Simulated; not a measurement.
# V_N (+2) in a 54-atom cell of GaN (F-43m)

One charge state (+2) of a vacancy in GaN (F-43m), run in a cell of 54 host atoms with 1 N taken out.

Main program and level: unnamed code; plane-wave PAW DFT, r2SCAN; relaxation and single points of a defect supercell at fixed charge in a uniform background.

## (1) Set-up

The cell holds 53 atoms: 27 Ga and 26 N. Its edges and angles: a = 9.685 Å, b = 9.685 Å, c = 9.685 Å, α = 60.0°, β = 60.0°, γ = 60.0°. It derives from GaN (space group F-43m). Nearest the centre at fractional (0.417, 0.417, 0.417): Ga28 at 1.98 Å, Ga32 at 1.98 Å, Ga44 at 1.98 Å, Ga27 at 1.98 Å, N45 at 3.23 Å, N33 at 3.23 Å, N16 at 3.23 Å, N39 at 3.23 Å. The cell carries charge +2.

Structure file:

```xyz
53
Lattice="0.0000 6.8485 6.8485 6.8485 0.0000 6.8485 6.8485 6.8485 0.0000" Properties=species:S:1:pos:R:3 pbc="T T T"
Ga    0.0000    0.0000    0.0000
N     1.1414    1.1414    1.1414
Ga    2.2828    2.2828    0.0000
N     3.4243    3.4243    1.1414
Ga    4.5657    4.5657    0.0000
N     5.7071    5.7071    1.1414
Ga    2.2828    0.0000    2.2828
N     3.4243    1.1414    3.4243
Ga    4.5657    2.2828    2.2828
N     5.7071    3.4243    3.4243
Ga    6.8485    4.5657    2.2828
N     7.9899    5.7071    3.4243
Ga    4.5657    0.0000    4.5657
N     5.7071    1.1414    5.7071
Ga    6.8485    2.2828    4.5657
N     7.9899    3.4243    5.7071
Ga    9.1313    4.5657    4.5657
N    10.2728    5.7071    5.7071
Ga    0.0000    2.2828    2.2828
N     1.1414    3.4243    3.4243
Ga    2.2828    4.5657    2.2828
N     3.4243    5.7071    3.4243
Ga    4.5657    6.8485    2.2828
N     5.7071    7.9899    3.4243
Ga    2.2828    2.2828    4.5657
N     3.4243    3.4243    5.7071
Ga    4.5657    4.5657    4.5657
Ga    6.8485    6.8485    4.5657
N     7.9899    7.9899    5.7071
Ga    4.5657    2.2828    6.8485
N     5.7071    3.4243    7.9899
Ga    6.8485    4.5657    6.8485
N     7.9899    5.7071    7.9899
Ga    9.1313    6.8485    6.8485
N    10.2728    7.9899    7.9899
Ga    0.0000    4.5657    4.5657
N     1.1414    5.7071    5.7071
Ga    2.2828    6.8485    4.5657
N     3.4243    7.9899    5.7071
Ga    4.5657    9.1313    4.5657
N     5.7071   10.2728    5.7071
Ga    2.2828    4.5657    6.8485
N     3.4243    5.7071    7.9899
Ga    4.5657    6.8485    6.8485
N     5.7071    7.9899    7.9899
Ga    6.8485    9.1313    6.8485
N     7.9899   10.2728    7.9899
Ga    4.5657    4.5657    9.1313
N     5.7071    5.7071   10.2728
Ga    6.8485    6.8485    9.1313
N     7.9899    7.9899   10.2728
Ga    9.1313    9.1313    9.1313
N    10.2728   10.2728   10.2728
```

Known beforehand: the electronic dielectric constant, 6.00, and the static one, 10.56, computed on the host (DFPT, PBEsol, on the r2SCAN cell), and a cell off the functional's own equilibrium shifts the ionic part.

The relaxed host is scaled by +1.5 % along all axes; the dielectric constants are those of the unstrained host.

The cell's shortest repeat is 9.7 Å.

The total moment is held at 1 μB.

## (2) Relaxation, r2SCAN

Random displacements of about 0.05 Å break the site symmetry at the start, so that the relaxation can reach a distorted minimum if there is one. Forces are taken on a 2×2×2 shifted mesh. The cell holds 2 electrons fewer than the neutral one, with a uniform background that keeps it neutral on the whole. The electron count is odd, so at least one spin is unpaired; this run locks the moment at 1 μB.

Input file qp2_M1.relax/input.yaml:

```yaml
crystal:
  lattice:
    - [0.0, 2.2828334, 2.2828334]
    - [2.2828334, 0.0, 2.2828334]
    - [2.2828334, 2.2828334, 0.0]
  atoms:
    - { symbol: Ga, position: [0.0, 0.0, 0.0] }
    - { symbol: "N", position: [0.25, 0.25, 0.25] }
  supercell: [3, 3, 3]
  defects: [{ vacancy: 27 }]
total_charge: 2
basis:
  ecutwfc: 500
  xc_grid: 2
hamiltonian:
  xc: r2scan
  pseudopotentials: { kind: paw, paw: { folder: soft_1 } }
kpoints:
  mp_grid: { grid: [2, 2, 2], shift: [0.5, 0.5, 0.5] }
magnetization:
  spin_polarized: true
  initial_magnetization: 1
  spin_locking: { lock_magnetization: hard }
scf:
  occupations: { method: fixed }
  max_iter: 60
output:
  forces: true
  charged_corrections: { epsilon: 6.0, static_epsilon: 10.56 }
relax:
  f_tol: 0.02
  max_steps: 80
  random_displacement: { amplitude: 0.05, seed: 335 }
checkpoint:
  write: "../qp2_M1.relax.run"
  compress: false
  write_wavefunctions: true
  write_every: 100000
```

Command:

```console
$ dft run input.yaml --threads 4 --pin off --max-ram 15073MiB --backend cpu --events-out ev --progress --plain --runs-dir out
```

Numbers of over 12 decimals in the logs are rounded to 6 here.

Log:

```text
[... repeated set-up lines and file paths are left out, and long positions are rounded to six places ...]
Warning: This run holds its total moment fixed (magnetization.spin_locking.lock_magnetization: hard) and mixes its density by anderson or broyden (scf.mixing.algorithm, typed or taken by auto). [...]
Engine: dft, aarch64-unknown-linux-gnu
Pseudopotentials: kind: paw
Pseudopotential: Ga, paw, valence charge 13, recommended cutoff 500 eV (meta_gga), soft_1/Ga.paw
Pseudopotential: N, paw, valence charge 5, recommended cutoff 500 eV (meta_gga), soft_1/N.paw
Functional definition: r2SCAN
  parameter k0 = 0.174
  parameter k1 = 0.065
  parameter a1 = 4.9479
  exchange = r2scan_x(k0 = k0, k1 = k1, a1 = a1)
  correlation = r2scan_c
Crystal: 53 atoms, lattice volume = 642.416 Å³
Basis set: ecut = 500 eV, 16361 PW (Γ), exchange–correlation on 144×144×144 points (8 copies of the dense FFT grid, shifted against one another)
Bands: 293, of which v1, the nominal top of the filled ones, is band 240 counted from 1 (239 counted from 0)
Symmetry: 1 space group operations
k-points: 4 of 8 (time reversal used)
Non-local potential: Ga, projectors of the file, l = 0: 2, l = 1: 2, l = 2: 3, l = 3: 1
Non-local potential: N, projectors of the file, l = 0: 2, l = 1: 2, l = 2: 1
PAW form: soft (Blöchl's): semilocal exchange-correlation on the pseudo side does not see the compensation charge
PAW frozen core: Ga, regenerated for the run's functional (the file was generated under x = pbe(κ = 0.804, μ = 0.219515), c = pbe(β = 0.066725))
PAW frozen core: N, regenerated for the run's functional (the file was generated under x = pbe(κ = 0.804, μ = 0.219515), c = pbe(β = 0.066725))
PAW one-centre angular grid: Ga, 590 points (default); XC on 160 Gauss nodes
PAW one-centre angular grid: N, 302 points (default); XC on 160 Gauss nodes
Initial density: superposition of atomic densities (chi_scale 0.1, normalization cell, long waves kept (reshape's long-wave potential 0.24 eV rms))
Starting moments: Σ|m| = 1 μB on 53 of 53 sites
Initial wavefunctions: pseudopotential atomic-orbital guess
Functional: x = r2scan, c = r2scan; τ floored in thin density (d = 2e-4 eV/Å³)
SCF iter   1: F=—  HF=-112406.689841 eV  |F-HF|=—  |Δ(HF+E_count)|=         —  Δρ=6.17e-2 (↑5.92e-2 ↓6.17e-2)  dr2=6.94e1  dr2_τ=1.59e0  dr2_m=4.93e-2  M=1.000 μB ∫|m|=1.049 μB  β_m=1.20  ethr=3.10e-3  ⟨swp⟩=4.0  Hψ=6112  notcnv=0  defer=381
preconditioner: auto → Resta (q_TF=auto, 2.598 Å⁻¹)  ε∞=4.3  [insulator: Δε(μ)=0.205 eV  Ē_g=17.680 eV  n_scr=180 (ndim 8)  ℏωp=32.1 eV  f_vac=0.000  ε∞_Penn≈4.3]
spin=Collinear: Resta preconditioning applied to the charge; magnetization (m = ρ↑ − ρ↓) channel mixes plain (no charge-response kernel on spin).
SCF iter   2: F=—  HF=-112394.043837 eV  |F-HF|=—  |Δ(HF+E_count)|=    1.26e1  Δρ=3.87e-2 (↑3.87e-2 ↓3.77e-2)  dr2=2.40e1  dr2_τ=9.92e-2  dr2_m=7.57e-3  M=1.000 μB ∫|m|=1.126 μB  β_m=1.20  ethr=3.10e-3  ⟨swp⟩=2.2  Hψ=4418  notcnv=0  defer=395  κ⁻¹=1.0e0(r=1)
SCF iter   3: F=—  HF=-112391.344655 eV  |F-HF|=—  |Δ(HF+E_count)|=    2.70e0  Δρ=1.74e-2 (↑1.67e-2 ↓1.74e-2)  dr2=4.37e0  dr2_τ=2.33e-2  dr2_m=1.02e-2  M=1.000 μB ∫|m|=1.226 μB  β_m=1.20  ethr=3.10e-3  ⟨swp⟩=2.6  Hψ=3517  notcnv=0  defer=400  κ⁻¹=7.0e-2(r=2)
SCF iter   4: F=—  HF=-112390.945632 eV  |F-HF|=—  |Δ(HF+E_count)|=   3.99e-1  Δρ=9.41e-3 (↑9.41e-3 ↓9.31e-3)  dr2=1.54e0  dr2_τ=1.06e-2  dr2_m=2.99e-3  M=1.000 μB ∫|m|=1.244 μB  β_m=1.20  ethr=9.12e-4  ⟨swp⟩=2.0  Hψ=2828  notcnv=0  defer=410  κ⁻¹=1.7e-2(r=3)
SCF iter   5: F=—  HF=-112390.781017 eV  |F-HF|=—  |Δ(HF+E_count)|=   1.65e-1  Δρ=2.87e-3 (↑2.87e-3 ↓2.73e-3)  dr2=1.37e-1  dr2_τ=1.37e-3  dr2_m=4.54e-3  M=1.000 μB ∫|m|=1.272 μB  β_m=1.20  ethr=3.21e-4  ⟨swp⟩=2.8  Hψ=3080  notcnv=0  defer=410  κ⁻¹=2.1e-3(r=4)
SCF iter   6: F=—  HF=-112390.833926 eV  |F-HF|=—  |Δ(HF+E_count)|=   5.29e-2  Δρ=2.20e-3 (↑2.04e-3 ↓2.20e-3)  dr2=6.64e-2  dr2_τ=3.61e-4  dr2_m=8.00e-4  M=1.000 μB ∫|m|=1.228 μB  β_m=1.20  ethr=2.86e-5  ⟨swp⟩=2.0  Hψ=3119  notcnv=0  defer=412  κ⁻¹=7.4e-4(r=5)
SCF iter   7: F=—  HF=-112390.860927 eV  |F-HF|=—  |Δ(HF+E_count)|=   2.70e-2  Δρ=1.32e-3 (↑1.32e-3 ↓1.26e-3)  dr2=2.16e-2  dr2_τ=1.51e-4  dr2_m=3.17e-4  M=1.000 μB ∫|m|=1.212 μB  β_m=1.20  ethr=1.39e-5  ⟨swp⟩=2.0  Hψ=3196  notcnv=0  defer=412  κ⁻¹=2.1e-4(r=6)
SCF iter   8: F=—  HF=-112390.870794 eV  |F-HF|=—  |Δ(HF+E_count)|=   9.87e-3  Δρ=6.43e-4 (↑5.71e-4 ↓6.43e-4)  dr2=5.03e-3  dr2_τ=4.58e-5  dr2_m=1.72e-4  M=1.000 μB ∫|m|=1.207 μB  β_m=1.20  ethr=4.50e-6  ⟨swp⟩=2.0  Hψ=2599  notcnv=0  defer=412  κ⁻¹=1.2e-4(r=7)
SCF iter   9: F=—  HF=-112390.872144 eV  |F-HF|=—  |Δ(HF+E_count)|=   1.35e-3  Δρ=2.69e-4 (↑2.40e-4 ↓2.69e-4)  dr2=1.26e-3  dr2_τ=7.83e-6  dr2_m=3.73e-5  M=1.000 μB ∫|m|=1.211 μB  β_m=1.20  ethr=1.05e-6  ⟨swp⟩=2.0  Hψ=3469  notcnv=0  defer=412  κ⁻¹=2.0e-5(r=8)
SCF iter  10: F=—  HF=-112390.872124 eV  |F-HF|=—  |Δ(HF+E_count)|=   1.95e-5  Δρ=1.12e-4 (↑1.12e-4 ↓1.09e-4)  dr2=2.05e-4  dr2_τ=1.66e-6  dr2_m=4.98e-6  M=1.000 μB ∫|m|=1.213 μB  β_m=1.20  ethr=2.63e-7  ⟨swp⟩=2.0  Hψ=3152  notcnv=0  defer=412  κ⁻¹=1.6e-5(r=8)
SCF iter  11: F=—  HF=-112390.872261 eV  |F-HF|=—  |Δ(HF+E_count)|=   1.37e-4  Δρ=6.60e-5 (↑6.27e-5 ↓6.60e-5)  dr2=3.49e-5  dr2_τ=5.74e-7  dr2_m=3.17e-6  M=1.000 μB ∫|m|=1.213 μB  β_m=1.20  ethr=4.28e-8  ⟨swp⟩=3.0  Hψ=3871  notcnv=0  defer=412  κ⁻¹=1.6e-5(r=8)
SCF iter  12: F=—  HF=-112390.872356 eV  |F-HF|=—  |Δ(HF+E_count)|=   9.49e-5  Δρ=3.82e-5 (↑3.82e-5 ↓3.76e-5)  dr2=1.26e-5  dr2_τ=1.35e-7  dr2_m=9.21e-8  M=1.000 μB ∫|m|=1.212 μB  β_m=1.20  ethr=2.09e-9  ⟨swp⟩=3.0  Hψ=6208  notcnv=0  κ⁻¹=4.1e-6(r=8)
SCF iter  13: F=—  HF=-112390.872390 eV  |F-HF|=—  |Δ(HF+E_count)|=   3.44e-5  Δρ=2.52e-5 (↑2.47e-5 ↓2.52e-5)  dr2=5.58e-6  dr2_τ=5.61e-8  dr2_m=6.73e-8  M=1.000 μB ∫|m|=1.212 μB  β_m=1.20  ethr=2.09e-9  ⟨swp⟩=3.0  Hψ=6208  notcnv=0  κ⁻¹=3.0e-5(r=8)
SCF iter  14: F=-112390.872409 eV  HF=-112390.872408 eV  |F-HF|=4.73e-7  |Δ(HF+E_count)|=   1.78e-5  Δρ=1.11e-5 (↑1.06e-5 ↓1.11e-5)  dr2=1.66e-6  dr2_τ=9.07e-9  dr2_m=3.20e-8  M=1.000 μB ∫|m|=1.212 μB  ethr=1.17e-9  ⟨swp⟩=3.0  Hψ=6206  notcnv=0
SCF 1 converged in 14 iterations: F = -112390.872409 eV  dr2 = 1.66e-6
  greatest PAW one-centre occupation: 0.994 electrons in one spin orbital (limit 2), on the Ga atom at site 31 (counted from 0), in its partial waves of l = 2
relax step   1: F+E_penalty+E_count = -112390.87240864 eV  Δ(F+E_penalty+E_count) = +0.000e0 eV  max|allowed force component| = 1.282e0 eV/Å  Δτ_max = 0.0000 Å  (14 SCF iters, dr2 threshold 1.00e-5 eV, accepted)
[... the SCF cycles and remarks between the steps are left out from here to the last step ...]
relax step   2: F+E_penalty+E_count = -112392.27056994 eV  Δ(F+E_penalty+E_count) = -1.398e0 eV  max|allowed force component| = 9.757e-1 eV/Å  Δτ_max = 0.1468 Å  (10 SCF iters, dr2 threshold 1.00e-4 eV, accepted)
relax step   3: F+E_penalty+E_count = -112392.71713208 eV  Δ(F+E_penalty+E_count) = -4.466e-1 eV  max|allowed force component| = 6.188e-1 eV/Å  Δτ_max = 0.1987 Å  (9 SCF iters, dr2 threshold 5.95e-5 eV, accepted)
relax step   4: F+E_penalty+E_count = -112392.91609160 eV  Δ(F+E_penalty+E_count) = -1.990e-1 eV  max|allowed force component| = 1.132e-1 eV/Å  Δτ_max = 0.0638 Å  (8 SCF iters, dr2 threshold 1.00e-4 eV, accepted)
relax step   5: F+E_penalty+E_count = -112392.92555927 eV  Δ(F+E_penalty+E_count) = -9.468e-3 eV  max|allowed force component| = 1.676e-2 eV/Å  Δτ_max = 0.0209 Å  (8 SCF iters, dr2 threshold 8.01e-7 eV, accepted)
iter 1 solved again at ethr=1.11e-10 eV; its pass at ethr=3.10e-3 eV (dr2=5.34e-7 eV) is discarded
SCF iter   1: F=—  HF=-112392.925558 eV  |F-HF|=—  |Δ(HF+E_count)|=         —  Δρ=4.62e-6 (↑4.62e-6 ↓4.31e-6)  dr2=5.34e-7  dr2_τ=1.59e-9  dr2_m=2.72e-9  M=1.000 μB ∫|m|=1.078 μB  β_m=1.20  ethr=1.11e-10  ⟨swp⟩=1.0  Hψ=5936  notcnv=0  defer=380
SCF iter   2: F=—  HF=-112392.925559 eV  |F-HF|=—  |Δ(HF+E_count)|=   7.63e-7  Δρ=3.25e-6 (↑3.25e-6 ↓3.24e-6)  dr2=3.06e-7  dr2_τ=8.36e-10  dr2_m=1.06e-10  M=1.000 μB ∫|m|=1.078 μB  β_m=1.20  ethr=1.11e-10  ⟨swp⟩=2.0  Hψ=3191  notcnv=0  defer=380  κ⁻¹=1.0e0(r=1)
SCF iter   3: F=-112392.925560 eV  HF=-112392.925560 eV  |F-HF|=2.97e-8  |Δ(HF+E_count)|=   8.70e-7  Δρ=2.00e-6 (↑2.00e-6 ↓1.71e-6)  dr2=6.52e-8  dr2_τ=1.94e-10  dr2_m=3.53e-10  M=1.000 μB ∫|m|=1.078 μB  ethr=2.09e-11  ⟨swp⟩=2.0  Hψ=6697  notcnv=0
SCF 6 converged in 3 iterations: F = -112392.925560 eV  dr2 = 6.52e-8
relax step   6: F+E_penalty+E_count = -112392.92555963 eV  Δ(F+E_penalty+E_count) = -3.618e-7 eV  max|allowed force component| = 1.695e-2 eV/Å  Δτ_max = 0.0000 Å  (3 SCF iters, accepted)
NSCF: frozen V_eff on 4 k-points
the band table was solved once a step of the walk had ended and its energy, with any forces and stress, was formed, with the checks that follow a solve (8930 applications of the Hamiltonian). They found nothing against the state; [...]
iter 1 solved again at ethr=1.36e-11 eV; its pass at ethr=3.10e-3 eV (dr2=6.52e-8 eV) is discarded
SCF iter   1: F=—  HF=-112392.925560 eV  |F-HF|=—  |Δ(HF+E_count)|=         —  Δρ=2.00e-6 (↑2.00e-6 ↓1.71e-6)  dr2=6.52e-8  dr2_τ=1.94e-10  dr2_m=3.53e-10  M=1.000 μB ∫|m|=1.078 μB  β_m=1.20  ethr=1.36e-11  ⟨swp⟩=1.0  Hψ=6504  notcnv=0
SCF iter   2: F=-112392.925560 eV  HF=-112392.925560 eV  |F-HF|=1.61e-8  |Δ(HF+E_count)|=   1.94e-8  Δρ=1.46e-6 (↑1.40e-6 ↓1.46e-6)  dr2=3.96e-8  dr2_τ=7.87e-11  dr2_m=1.47e-11  M=1.000 μB ∫|m|=1.078 μB  ethr=1.36e-11  ⟨swp⟩=2.5  Hψ=4296  notcnv=0
SCF 7 converged in 2 iterations: F = -112392.925560 eV  dr2 = 3.96e-8
NSCF: frozen V_eff on 4 k-points
the band table was solved once a step of the walk had ended and its energy, with any forces and stress, was formed, with the checks that follow a solve (7042 applications of the Hamiltonian). They found nothing against the state; [...]
SCF converged after 2 iterations
Stability not checked: this state was not tested for a lower state beside it, because the mixer in use, unlike msr1, does not test its closes by its own steps (another_mixer; see scf.mixing.algorithm and scf.lower_state_search)
Magnetization: 1.0000 μB (240.0000 up, 239.0000 down)
Absolute magnetization: 1.0830 μB (∫|ρ↑−ρ↓|, with the PAW one-centre terms)
Spin contamination: 0.0027 ħ² per cell (⟨S²⟩ above its minimum at these occupations)
Per-site moments (μB) at R_I (Å): [(-1.4026723624112895e-5, 0.814144), (0.000973311, 0.812521), (0.00225857, 0.812521), [... 50 left out ...]
Free energy (F): -112392.925560 eV
Harris-Foulkes:  -112392.925560 eV  (|F-HF|=1.61e-8)
Internal energy: -112392.925560 eV  (E = F + TS)
E sigma→0 (E₀):  -112392.925560 eV
Fermi energy:    9.111932 (↑ 9.111932, ↓ 8.520814) eV
--- Per-component energies (eV) ---
  E_band       = -784.785053
  E_kinetic    = 6288.330239
  E_local      = -39880.337785  (includes V_loc(G=0)·N_el)
  E_nonlocal   = -1476.600626
  E_hartree    = 24947.471172
  E_xc         = -3031.307652
  E_vxc        = -3644.549892  (∫ρ·V_xc dr)
  E_paw        = -57674.741766  (= ΣΔE_a)
  E_vpaw       = -12165.882964  (= ΣTr[D̂ρ^β])
  E_aug_tail   = -0.000038  (compensation charges beyond the density's cutoff)
  E_vtau       = 199.312955  (kinetic-family band-sum trace: ∫τ·v_τ [+ j·A + Jᵃ·Aᵃ] dr)
  E_ewald      = -41547.337656
  E_core_change = -18.401449  (= ΣΔE_core)
  E_smearing   = -0.000000  (= −TS)
  E_closure    = 0.000000  (closes the sum)
  E_deformation_potential = 34.252452  (in the stress; not in F)
  Σ components = -112392.925560   (vs F -112392.925560, Δ=0.00e0)
--- Forces (eV/Å), atoms counted from 1 ---
  atom   1  Ga    -0.00306522    -0.00254284     0.00105430
  atom   2  N     -0.00073681     0.00061168     0.00019156
  [... 7 atoms left out ...]
  atom  10  N     -0.00402289     0.01226033     0.01493037
  [... 1 atom left out ...]
  atom  12  N     -0.01321660     0.00837396     0.01413572
  [... 3 atoms left out ...]
  atom  16  N     -0.01215307     0.01441714     0.00636994
  [... 7 atoms left out ...]
  atom  24  N      0.00515483    -0.01298603     0.01559598
  [... 2 atoms left out ...]
  atom  27  Ga     0.00339260     0.00279808     0.00295121
  atom  28  Ga    -0.00270006    -0.00197619    -0.00005413
  atom  29  N     -0.01420715    -0.01432504    -0.00581092
  [... 1 atom left out ...]
  atom  31  N      0.00891634     0.01478947    -0.01118367
  atom  32  Ga    -0.00260142     0.00061003    -0.00312697
  [... 11 atoms left out ...]
  atom  44  Ga    -0.00014866    -0.00401604    -0.00458273
  [... 9 atoms left out ...]
  max |Σ_I F_I| component: 6.79e-3 eV/Å
--- Charged-cell corrections in eV (Makov–Payne, q = +2.000 e, ε = 10.560) ---
  F (periodic)     = -112392.925560  (uncorrected; the corrections below are reported, never added to it)
  E_corr1          = +0.912890  (monopole, q²α_M/2εL)
  F Makov-Payne    = -112392.012669  (F + E_corr1; no measured alignment; for a localised charge, not one spread in a band: unchecked)
  no potential alignment in this run, which stands beside a crystal: run the host's input off dft write-host-input, and read the two finished runs by dft place-levels (neither reads a slab, a wire or a sheet, whose cell leaves a vacuum)
--- Band table (eV; the first three rows and the last of 8) ---
  k-point 0 ↑: bands = ["-7.7502", "-7.3798", "-7.2714", "-7.2711", [... 285 left out ...] "17.6042", "17.7166", "17.9305", "18.4892"]
  k-point 1 ↑: bands = ["-7.5989", "-7.4729", "-7.3636", "-7.3215", [... 285 left out ...] "17.4659", "17.4942", "18.0183", "18.1403"]
  [... further k-points left out ...]
--- Relaxed structure (6 steps of the walk, 6 accepted, 0 SCFs on fresh bases) ---
  F+E_penalty+E_count = -112392.92555963 eV   max|allowed force component| = 1.695e-2 eV/Å
  atoms:
    - { symbol: Ga, position: [-0.000667, -0.000169, -0.000864] }
    - { symbol: N, position: [0.083030, 0.083530, 0.082800] }
    [... 7 atoms left out ...]
    - { symbol: N, position: [0.082129, 0.417592, 0.416883] }
    [... 1 atom left out ...]
    - { symbol: N, position: [0.082085, 0.417617, 0.748968] }
    [... 3 atoms left out ...]
    - { symbol: N, position: [0.082100, 0.749695, 0.416879] }
    [... 7 atoms left out ...]
    - { symbol: N, position: [0.417117, 0.082601, 0.748993] }
    [... 2 atoms left out ...]
    - { symbol: Ga, position: [0.323480, 0.323983, 0.323251] }
    - { symbol: Ga, position: [0.323289, 0.323810, 0.695418] }
    - { symbol: N, position: [0.417132, 0.417639, 0.748971] }
    [... 1 atom left out ...]
    - { symbol: N, position: [0.417142, 0.749676, 0.081866] }
    - { symbol: Ga, position: [0.323295, 0.696164, 0.323059] }
    [... 11 atoms left out ...]
    - { symbol: Ga, position: [0.695659, 0.323800, 0.323072] }
    [... 9 atoms left out ...]
```

It took 13 min on 4 threads of Arm Neoverse V2, shared host; peak memory 6.2 GiB; 48 min of CPU time.

The steps of the relaxation:

| step | energy less that of the first step (eV) | largest force component (eV/Å) |
| --- | --- | --- |
| 1 | 0.0000 | 1.2820 |
| 2 | -1.3982 | 0.9757 |
| 3 | -1.8447 | 0.6188 |
| 4 | -2.0437 | 0.1132 |
| 5 | -2.0531 | 0.0168 |
| 6 | -2.0532 | 0.0169 |

The atoms that moved most (Å, from the sites as typed, ahead of the random displacement, the mean shift of all atoms taken out):

| atom | dx | dy | dz | length |
| --- | --- | --- | --- | --- |
| Ga32 | 0.134 | -0.134 | 0.134 | 0.232 |
| Ga44 | -0.134 | 0.134 | 0.134 | 0.231 |
| Ga28 | 0.134 | 0.133 | -0.134 | 0.231 |
| Ga27 | -0.131 | -0.131 | -0.131 | 0.227 |
| Ga15 | -0.003 | -0.021 | 0.003 | 0.022 |
| Ga46 | -0.003 | 0.021 | -0.003 | 0.022 |
| Ga48 | 0.003 | 0.003 | 0.021 | 0.022 |
| Ga34 | 0.021 | -0.003 | -0.003 | 0.022 |

The largest force component ends at 0.0169 eV/Å, within the tolerance of 0.02 eV/Å. The energy fell by 2.05 eV, counted from the randomly displaced start.

The atoms nearest to the centre after the run:

| atom | distance (Å) |
| --- | --- |
| Ga28 | 2.204 |
| Ga44 | 2.206 |
| Ga27 | 2.209 |
| Ga32 | 2.210 |
| N29 | 3.225 |
| N45 | 3.226 |
| N24 | 3.227 |
| N39 | 3.228 |
| N33 | 3.229 |
| N12 | 3.230 |
| N43 | 3.232 |
| N22 | 3.232 |
| N16 | 3.233 |
| N31 | 3.234 |
| N10 | 3.235 |
| N26 | 3.235 |

[end of part 1 of 2]

[Logs are printed without paths, hosts, clocks, repeated set-up lines and the standing remarks that a program may print on its own settings, such as how far it seeks lower states.]

[Hosts, paths, dates, database ids (printed as entryN), source tags and the programs' standing remarks are cut or masked in the printed files.]

[A defect's name tells the site on which it was built; relaxed atoms can leave that site.]

[For some hosts the program warned that the k-mesh of the response run may be too coarse for force constants and the static dielectric constant; such warnings are not shown here.]
